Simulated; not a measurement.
# Simulated XPS, UPS and emission spectra of ZnS, part 2 of 3

What would valence photoemission of ZnS look like, and what sets its shape?

DFT, PBE, plane-wave PAW, default files, scalar-relativistic (the session's first sound run).

So far: The starting structure; Self-consistent run, DOS and bands.

The database entry behind the starting cell differs from later determinations by our own check (about 0.4 % short), so it need not match the best structure at ambient conditions.

**2. Self-consistent run, DOS and bands (continued)**

Share of each shell in the spectrum's area (%), by photon energy:

| shell | 100 eV | 1486.7 eV | 5950 eV |
| --- | --- | --- | --- |
| Zn 4s | 0.2 | 1.8 | 10.1 |
| Zn 3d | 90.9 | 77.8 | 41.5 |
| S 3s | 2.0 | 11.0 | 38.0 |
| S 3p | 6.9 | 9.3 | 10.1 |

Cross sections used, in Mb an electron:

| shell | 100 eV | 1486.7 eV | 5950 eV |
| --- | --- | --- | --- |
| Zn 4s | 0.026 | 4.0e-4 | 2.2e-5 |
| Zn 3d | 0.78 | 0.0011 | 5.4e-6 |
| S 3s | 0.12 | 9.8e-4 | 3.4e-5 |
| S 3p | 0.13 | 2.5e-4 | 2.5e-6 |

At this level the gap is 2.25 eV on the path.

**3. With PBEsol**

This step: DFT, PBEsol, plane-wave PAW, default files, scalar-relativistic.

The run is repeated with PBEsol on the same cell, to see how much the levels hang on the functional.

The input, input.yaml:

```yaml
crystal:
  lattice:
    - [3.811, 0.0, 0.0]
    - [-1.9055, 3.3004228138, 0.0]
    - [0.0, 0.0, 6.234]
  atoms:
    - { symbol: Zn, position: [0.6666666667, 0.3333333333, 0.5] }
    - { symbol: Zn, position: [0.3333333333, 0.6666666667, 0.0] }
    - { symbol: S, position: [0.6666666667, 0.3333333333, 0.885] }
    - { symbol: S, position: [0.3333333333, 0.6666666667, 0.385] }
kpoints:
  mp_grid: { grid: [12, 12, 4] }
  band_path:
    path:
      - [[0.0, 0.0, 0.0], [0.5, 0.0, 0.0], [0.333333, 0.333333, 0.0], [0.0, 0.0, 0.0], [0.0, 0.0, 0.5], [0.5, 0.0, 0.5], [0.333333, 0.333333, 0.5], [0.0, 0.0, 0.5]]
      - [[0.5, 0.0, 0.5], [0.5, 0.0, 0.0]]
      - [[0.333333, 0.333333, 0.5], [0.333333, 0.333333, 0.0]]
    npoints: 10
scf:
  occupations: { method: fermi_dirac, width: 0.02 }
  n_extra_bands: 12
hamiltonian:
  xc: pbesol
  pseudopotentials: { kind: paw }
output:
  forces: true
  stress: true
  dos:
    projected: true
    de: 0.05
    e_range: [-28, 12]
    nscf_kmesh: { grid: [12, 12, 8] }
  fatbands: true
```

Launch:

```bash
dft run input.yaml --threads 2 --pin off --max-ram 4096MiB --backend cpu --events-out ev --progress --plain --runs-dir out
```

Numbers of over 12 decimals in the logs are rounded to 6 here.

Log:

```text
[...]
Crystal: 4 atoms, lattice volume = 78.411 Å³
Basis set: ecut = 420 eV, 1521 PW (Γ), exchange–correlation on 54×54×90 points (8 copies of the dense FFT grid, shifted against one another)
Bands: 30, of which v1, the nominal top of the filled ones, is band 18 counted from 1 (17 counted from 0)
Symmetry: 12 space group operations
[...]
k-points: 57 of 576 (time reversal used)
[...]
SCF iter   1: F=—  HF=-8334.851473 eV  |F-HF|=—  |Δ(HF+E_count)|=         —  Δρ=5.21e-3  dr2=2.43e-2  ethr=1.77e-3  ⟨swp⟩=6.5  Hψ=8596  notcnv=0  defer=41
[...]
SCF iter   7: F=-8334.843204 eV  HF=-8334.843204 eV  |F-HF|=5.83e-8  |Δ(HF+E_count)|=   1.31e-6  Δρ=6.31e-6  dr2=4.55e-8  ethr=2.78e-10  ⟨swp⟩=7.6  Hψ=8653  notcnv=0
SCF 1 converged in 7 iterations: F = -8334.843204 eV  dr2 = 4.55e-8
[...]
NSCF: frozen V_eff on 93 k-points
[...]
SCF converged after 7 iterations
Free energy (F): -8334.843204 eV
[...]
Internal energy: -8334.843204 eV  (E = F + TS)
E sigma→0 (E₀):  -8334.843204 eV
Fermi energy:    6.830798 eV
[...]
--- Forces (eV/Å), atoms counted from 1 ---
  atom   1  Zn     0.00000000     0.00000000     0.30626760
  atom   2  Zn     0.00000000    -0.00000000     0.30626760
  atom   3  S     -0.00000000     0.00000000    -0.30625982
  atom   4  S      0.00000000    -0.00000000    -0.30625982
  max |Σ_I F_I| component: 1.56e-5 eV/Å
--- Stress (GPa, compression-positive) ---
       -0.681896       0.000000      -0.000000
        0.000000      -0.681896       0.000000
        0.000000      -0.000000      -2.507013
  P = ⅓ Tr σ = -1.2903 GPa (-12.903 kbar)
--- Band table (eV; the first three rows and the last of 57) ---
  k-point 0: bands = [... 14 lower, 4.8965, 5.7543, 5.7543, 5.7667, 7.8763, 8.6415, 11.9435, 11.9435, ... 8 higher]
  k-point 1: bands = [... 14 lower, 5.0132, 5.0132, 5.6187, 5.6187, 8.7772, 8.8065, 11.8979, 12.0310, ... 8 higher]
  k-point 2: bands = [... 14 lower, 5.3066, 5.3066, 5.3066, 5.3066, 9.1601, 9.1601, 12.3729, 12.3729, ... 8 higher]
  k-point 56: bands = [... 14 lower, 2.6012, 2.6012, 4.4994, 4.4994, 10.1873, 10.1873, 12.0812, 12.0812, ... 8 higher]
```

It took 24 s on 2 threads of Arm Neoverse V1, shared host; peak memory 0.39 GiB.

Numbers from this step:

```yaml
free_energy: -8334.8432 eV
fermi_energy: 6.831 eV
pressure: -1.290 GPa
gap_on_the_k_mesh: 2.110 eV
share_of_occupied_states_in_no_projected_shell: 0.0111 of the occupied states in the window
gap_on_the_path: 2.110 eV
least_direct_gap_on_the_path: 2.110 eV
```

Electronic bands along the path, in eV, zero at the valence-band maximum; v1 is the highest filled band, c1 the lowest empty one:

| point | v4 | v3 | v2 | v1 | c1 | c2 | c3 | c4 |
| --- | --- | --- | --- | --- | --- | --- | --- | --- |
| Γ | -0.87 | -0.01 | -0.01 | 0.00 | 2.11 | 2.88 | 6.18 | 6.18 |
| halfway | -2.29 | -1.65 | -0.55 | -0.52 | 3.83 | 3.93 | 5.83 | 6.41 |
| M | -3.20 | -2.28 | -1.59 | -0.99 | 3.48 | 4.16 | 5.04 | 7.01 |
| halfway | -3.33 | -2.69 | -1.77 | -1.64 | 4.63 | 4.73 | 5.11 | 6.97 |
| K | -3.94 | -2.25 | -2.25 | -2.25 | 4.30 | 5.86 | 5.86 | 7.72 |
| halfway | -2.77 | -2.06 | -0.94 | -0.69 | 4.33 | 4.87 | 5.53 | 5.87 |
| Γ | -0.87 | -0.01 | -0.01 | 0.00 | 2.11 | 2.88 | 6.18 | 6.18 |
| halfway | -0.75 | -0.75 | -0.15 | -0.15 | 3.01 | 3.04 | 6.13 | 6.26 |
| A | -0.46 | -0.46 | -0.46 | -0.46 | 3.39 | 3.39 | 6.61 | 6.61 |
| halfway | -1.68 | -1.68 | -1.12 | -1.12 | 4.18 | 4.18 | 5.63 | 5.63 |
| L | -1.68 | -1.68 | -1.55 | -1.55 | 3.48 | 3.48 | 5.02 | 5.02 |
| halfway | -2.52 | -2.52 | -1.35 | -1.35 | 4.10 | 4.10 | 5.67 | 5.67 |
| H | -3.17 | -3.17 | -1.27 | -1.27 | 4.42 | 4.42 | 6.31 | 6.31 |
| halfway | -1.72 | -1.72 | -1.51 | -1.51 | 4.66 | 4.66 | 5.67 | 5.67 |
| A | -0.46 | -0.46 | -0.46 | -0.46 | 3.39 | 3.39 | 6.61 | 6.61 |
| jump to L | -1.68 | -1.68 | -1.55 | -1.55 | 3.48 | 3.48 | 5.02 | 5.02 |
| halfway | -2.57 | -2.11 | -1.32 | -1.21 | 3.40 | 3.64 | 5.56 | 5.83 |
| M | -3.20 | -2.28 | -1.59 | -0.99 | 3.48 | 4.16 | 5.04 | 7.01 |
| jump to H | -3.17 | -3.17 | -1.27 | -1.27 | 4.42 | 4.42 | 6.31 | 6.31 |
| halfway | -3.71 | -2.55 | -1.75 | -1.75 | 4.90 | 5.15 | 5.15 | 7.32 |
| K | -3.94 | -2.25 | -2.25 | -2.25 | 4.30 | 5.86 | 5.86 | 7.72 |

Of the projections kept (Zn s, Zn d, S s, S p, not projected), the largest for each band there; the rest of the weight can lie on other orbitals:

| point | v4 | v3 | v2 | v1 | c1 | c2 | c3 | c4 |
| --- | --- | --- | --- | --- | --- | --- | --- | --- |
| Γ | S p 0.87 | S p 0.89 | S p 0.89 | S p 0.90 | Zn s 0.63 | Zn s 0.56 | not projected 0.99 | not projected 0.99 |
| M | S p 0.86 | S p 0.91 | S p 0.85 | S p 0.89 | not projected 0.56 | Zn s 0.52 | not projected 0.91 | not projected 0.98 |
| K | S p 0.91 | S p 0.87 | S p 0.87 | S p 0.85 | not projected 0.97 | Zn s 0.55 | Zn s 0.55 | not projected 0.99 |
| Γ | S p 0.87 | S p 0.89 | S p 0.89 | S p 0.90 | Zn s 0.63 | Zn s 0.56 | not projected 0.99 | not projected 0.99 |
| A | S p 0.88 | S p 0.88 | S p 0.88 | S p 0.88 | Zn s 0.49 | Zn s 0.49 | not projected 0.98 | not projected 0.98 |
| L | S p 0.89 | S p 0.89 | S p 0.87 | S p 0.87 | not projected 0.52 | not projected 0.52 | not projected 0.79 | not projected 0.79 |

The two runs compared:

| quantity | this run | base run | difference |
| --- | --- | --- | --- |
| gap on the path (eV) | 2.1096 | 2.2476 | -0.138 |
| least direct gap on the path (eV) | 2.1096 | 2.2476 | -0.138 |
| gap on the k-mesh (eV) | 2.1096 | 2.2476 | -0.138 |

One result that differs is the gap on the k-mesh, 2.11 eV against 2.25 eV.

At this level the gap is 2.11 eV on the path.

**4. A hybrid functional**

This step: DFT, PBE0, plane-wave PAW, default files, scalar-relativistic.

Exact exchange corrects much of the semilocal gap error, at a far higher cost.

input.yaml, the sections that differ from step 3:

```yaml
kpoints:
  mp_grid: { grid: [6, 6, 4] }
hamiltonian:
  xc: pbe0
  pseudopotentials: { kind: paw }
output:
  forces: true
  dos:
    projected: true
    de: 0.05
    e_range: [-28, 12]
    method: { smearing: { sigma: 0.15, scheme: gaussian } }
# crystal, scf: as in step 3
```

Log:

```text
[...]
Crystal: 4 atoms, lattice volume = 78.411 Å³
Basis set: ecut = 420 eV, 1521 PW (Γ), exchange–correlation on 54×54×90 points (8 copies of the dense FFT grid, shifted against one another)
Bands: 30, of which v1, the nominal top of the filled ones, is band 18 counted from 1 (17 counted from 0)
Symmetry: 12 space group operations
[...]
k-points: 21 of 144 (time reversal used)
[...]
SCF iter   1: F=—  HF=-8445.418556 eV  |F-HF|=—  |Δ(HF+E_count)|=         —  Δρ=1.52e-3  dr2=1.75e-3  ethr=1.77e-3  ⟨swp⟩=12.1  Hψ=3443  notcnv=1
[...]
SCF iter   3: F=-8445.417766 eV  HF=-8445.417684 eV  |F-HF|=8.19e-5  |Δ(HF+E_count)|=   3.29e-4  Δρ=1.92e-4  dr2=1.24e-5  ethr=3.23e-8  ⟨swp⟩=3.0  Hψ=2559  notcnv=0  defer=1
SCF 1 stopped early in 3 iterations: F = -8445.417766 eV  dr2 = 1.24e-5
[...]
Frozen-core exchange: fock
SCF iter   1: F=—  HF=-8447.340442 eV  |F-HF|=—  |Δ(HF+E_count)|=         —  Δρ=2.05e-2  dr2=1.72e-1  ethr=3.43e-7  ⟨swp⟩=10.7  Hψ=3604  notcnv=0
[...]
SCF iter   6: F=-8447.307460 eV  HF=-8447.307460 eV  |F-HF|=1.69e-7  |Δ(HF+E_count)|=   2.35e-4  Δρ=3.80e-5  dr2=3.83e-6  ethr=3.43e-7  ⟨swp⟩=4.0  Hψ=1653  notcnv=0
SCF 2 stopped early in 6 iterations: F = -8447.307460 eV  dr2 = 3.83e-6
  Residual-converged pass: ⟨swp⟩=3.8  Hψ=1429  notcnv=0  max |occ|·‖R‖ = 6.5e-6 eV (tolerance 6.7e-6 eV)  dr2=3.82e-6  dr2_onsite=1.51e-7  max |Δocc| = 0.0e0
[...]
hybrid outer 1: dexx = +2.685e-2 eV, tail = 8.00e-5 eV
Frozen-core exchange: fock
SCF iter   1: F=—  HF=-8447.306415 eV  |F-HF|=—  |Δ(HF+E_count)|=         —  Δρ=8.20e-5  dr2=4.30e-6  ethr=1.11e-6  ⟨swp⟩=5.0  Hψ=1497  notcnv=0
[...]
SCF iter   4: F=-8447.306418 eV  HF=-8447.306418 eV  |F-HF|=8.36e-9  |Δ(HF+E_count)|=   1.51e-7  Δρ=4.49e-6  dr2=8.76e-9  ethr=1.54e-10  ⟨swp⟩=3.6  Hψ=1283  notcnv=0  defer=6
SCF 3 converged in 4 iterations: F = -8447.306418 eV  dr2 = 8.76e-9
[...]
hybrid outer 2: dexx = +1.567e-6 eV, tail = 5.39e-8 eV, Δε = 4.28e-3 eV (about 1.42e-4 eV left of the loop's levels), ΔF = 9.25e-4 eV/Å (tail 4.20e-4)
hybrid SCF converged: 2 outer / 10 inner (+3 warm-up), last move |dexx| = 1.57e-6 eV, tail = 5.39e-8 eV
Stability not checked: this state was not tested for a lower state beside it, because the functional holds exact exchange (a hybrid, or Hartree-Fock), whose exchange loop this test does not read (fock_operator; see scf.lower_state_search)
Free energy (F): -8447.306415 eV
Frozen-core exchange: fock
[...]
Internal energy: -8447.306415 eV  (E = F + TS)
E sigma→0 (E₀):  -8447.306415 eV
Fermi energy:    6.848694 eV
[...]
--- Forces (eV/Å), atoms counted from 1 ---
  atom   1  Zn     0.00000000     0.00000000     0.32731216
  atom   2  Zn    -0.00000000    -0.00000000     0.32731216
  atom   3  S     -0.00000000     0.00000000    -0.32731605
  atom   4  S      0.00000000    -0.00000000    -0.32731605
  max |Σ_I F_I| component: 7.77e-6 eV/Å
--- Band table (eV; the first three rows and the last of 21) ---
  k-point 0: bands = [... 14 lower, 3.8332, 4.7481, 4.7481, 4.7814, 8.9095, 9.7047, 13.0712, 13.0712, ... 8 higher]
  k-point 1: bands = [... 14 lower, 3.9575, 3.9575, 4.6030, 4.6030, 9.8022, 9.8826, 13.0271, 13.1542, ... 8 higher]
  k-point 2: bands = [... 14 lower, 4.2701, 4.2701, 4.2701, 4.2701, 10.2571, 10.2571, 13.5073, 13.5073, ... 8 higher]
  k-point 20: bands = [... 14 lower, 1.3739, 1.3739, 3.4337, 3.4337, 11.2585, 11.2585, 13.0871, 13.0871, ... 8 higher]
```

The job ended after 32 s (2 threads; peak memory 2.1 GiB; 62 s of CPU time).

This step gave:

| Property | Result |
| --- | --- |
| free energy | -8447.3064 eV |
| Fermi energy | 6.849 eV |
| gap on the k-mesh | 4.128 eV |
| share of occupied states in no projected shell | 0.0095 of the occupied states in the window |

The DOS has structure finer than the step of the table below, so its rows give means over 1 eV, whole bins alone (the curve runs from -16.3 to 13.4 eV). Peaks (eV: height): total -13.3: 6.04, -7.8: 31.2, -1.4: 4.60, 7.8: 4.70; Zn 3d -7.6: 29.5; S 3p -3.1: 2.56, -2.5: 2.34, -1.9: 3.51, -1.4: 4.13; Zn 4s -5.1: 0.859, 6.2: 1.55, 7.0: 0.921, 7.8: 0.655; S 3s -13.3: 5.29.

* holds the states left over by the projection beside any projected weight of its own. Table of DOS by E, zero at the valence-band maximum; means over each step; values in states/eV/cell:

| E (eV) | total | Zn 3d | S 3p | Zn 4s | S 3s | Zn 4p* |
| --- | --- | --- | --- | --- | --- | --- |
| -15 | 0.00952 | 0 | 1.7e-5 | 0.00331 | 0.00614 | 0 |
| -14 | 1.50 | 0.0445 | 0.0106 | 0.291 | 1.15 | 0 |
| -13 | 2.49 | 0.153 | 0.00815 | 0.131 | 2.19 | 0 |
| -12 | 0 | 0 | 0 | 0 | 0 | 0 |
| -11 | 0 | 0 | 0 | 0 | 0 | 0 |
| -10 | 0 | 0 | 0 | 0 | 0 | 0 |
| -9 | 0 | 0 | 0 | 0 | 0 | 0 |
| -8 | 15.2 | 14.5 | 0.640 | 0.0675 | 0.0146 | 0.0124 |
| -7 | 4.82 | 4.61 | 0.0526 | 0.0354 | 0.111 | 0.00678 |
| -6 | 0.0829 | 0.00480 | 0.0572 | 0.0197 | 5.9e-4 | 5.8e-4 |
| -5 | 2.36 | 0.151 | 1.56 | 0.558 | 0.0686 | 0.0240 |
| -4 | 1.01 | 0.0813 | 0.713 | 0.131 | 0.0610 | 0.0205 |
| -3 | 2.21 | 0.126 | 1.87 | 0.0948 | 0.0535 | 0.0683 |
| -2 | 3.09 | 0.164 | 2.74 | 0.0489 | 0.0288 | 0.111 |
| -1 | 2.84 | 0.157 | 2.57 | 0.0109 | 0.00837 | 0.0914 |
| 0 | 0.401 | 0.0258 | 0.367 | 5.3e-5 | 4.0e-5 | 0.00854 |
| 1 | 0 | 0 | 0 | 0 | 0 | 0 |
| 2 | 0 | 0 | 0 | 0 | 0 | 0 |
| 3 | 0 | 0 | 0 | 0 | 0 | 0 |
| 4 | 0.0139 | 0 | 8.5e-6 | 0.00875 | 0.00499 | 1.3e-4 |
| 5 | 0.454 | 8.2e-4 | 0.0526 | 0.177 | 0.0449 | 0.179 |
| 6 | 2.24 | 0.00365 | 0.301 | 0.780 | 0.136 | 1.01 |
| 7 | 1.92 | 0.00308 | 0.288 | 0.518 | 0.0380 | 1.07 |
| 8 | 2.91 | 0.00379 | 0.249 | 0.411 | 0.0350 | 2.21 |
| 9 | 2.53 | 0.00258 | 0.110 | 0.142 | 0.00907 | 2.26 |
| 10 | 2.34 | 0.00219 | 0.0907 | 0.133 | 0.00613 | 2.11 |
| 11 | 2.48 | 0.00196 | 0.0954 | 0.169 | 0.00936 | 2.20 |
| 12 | 1.93 | 0.00137 | 0.0368 | 0.0451 | 0.00290 | 1.85 |

Maxima picked by a test of local sharpness, so broad peaks and shoulders can be missing; peaks within 0.45 eV of a curve's cut are left out. Valence peaks, by row:

| photon energy (eV) | binding energy (eV) | height (% of the maximum within 13 eV) | main shell | its share (%) |
| --- | --- | --- | --- | --- |
| 40.8 | 13.38 | 6.335 | S 3s | 78.81 |
| 40.8 | 7.683 | 100 | Zn 3d | 98.99 |
| 40.8 | 5.033 | 5.575 | Zn 3d | 56.87 |
| 40.8 | 3.133 | 4.593 | S 3p | 55.13 |
| 40.8 | 1.483 | 6.953 | S 3p | 70.21 |
| 1254 | 13.38 | 11.53 | S 3s | 85.84 |
| 1254 | 7.683 | 100 | Zn 3d | 98.5 |
| 1254 | 4.983 | 6.882 | Zn 3d | 45.04 |
| 1254 | 3.133 | 5.46 | S 3p | 53.85 |
| 1254 | 1.483 | 7.942 | S 3p | 71.35 |
| 1487 | 13.38 | 14.23 | S 3s | 87.59 |
| 1487 | 7.683 | 100 | Zn 3d | 98.25 |
| 1487 | 4.983 | 7.523 | Zn 3d | 41.1 |
| 1487 | 3.133 | 5.898 | S 3p | 53.53 |
| 1487 | 1.483 | 8.45 | S 3p | 72.02 |
| 5415 | 13.38 | 84.57 | S 3s | 92.26 |
| 5415 | 7.683 | 100 | Zn 3d | 92.23 |
| 5415 | 4.933 | 25.42 | Zn 4s | 58.23 |
| 5415 | 3.183 | 14.98 | S 3p | 35.84 |
| 5415 | 1.533 | 15.43 | S 3p | 68.1 |

Spectra as before, but with a recipe of its own (widths, and in some runs the light), which changes peak heights and what is resolved: Gaussian 0.35 eV, Lorentzian 0.05 eV plus 0.08 times the binding energy, unpolarised light, analyser at 90°, Fermi edge at 300 K; some photon energies differ too.

Side by side:

| quantity | this run | base run | difference |
| --- | --- | --- | --- |
| gap on the k-mesh (eV) | 4.1281 | 2.2476 | 1.88 |

One result that differs is the gap on the k-mesh, 4.13 eV against 2.25 eV.

(Continued in part 3 of 3.)

[Logs are printed without paths, hosts, clocks, repeated set-up lines and the standing remarks that a program may print on its own settings, such as how far it seeks lower states.]

[Hosts, paths, dates, database ids (printed as entryN), source tags and the programs' standing remarks are cut or masked in the printed files.]

[Maps of the electrostatic potential energy from the program leave out the sawtooth potential of an applied field or a dipole correction, so their vacuum need not be flat; work functions include it.]

[Peak lists hold at most the 14 tallest peaks of each spectrum; further lines can be left out.]
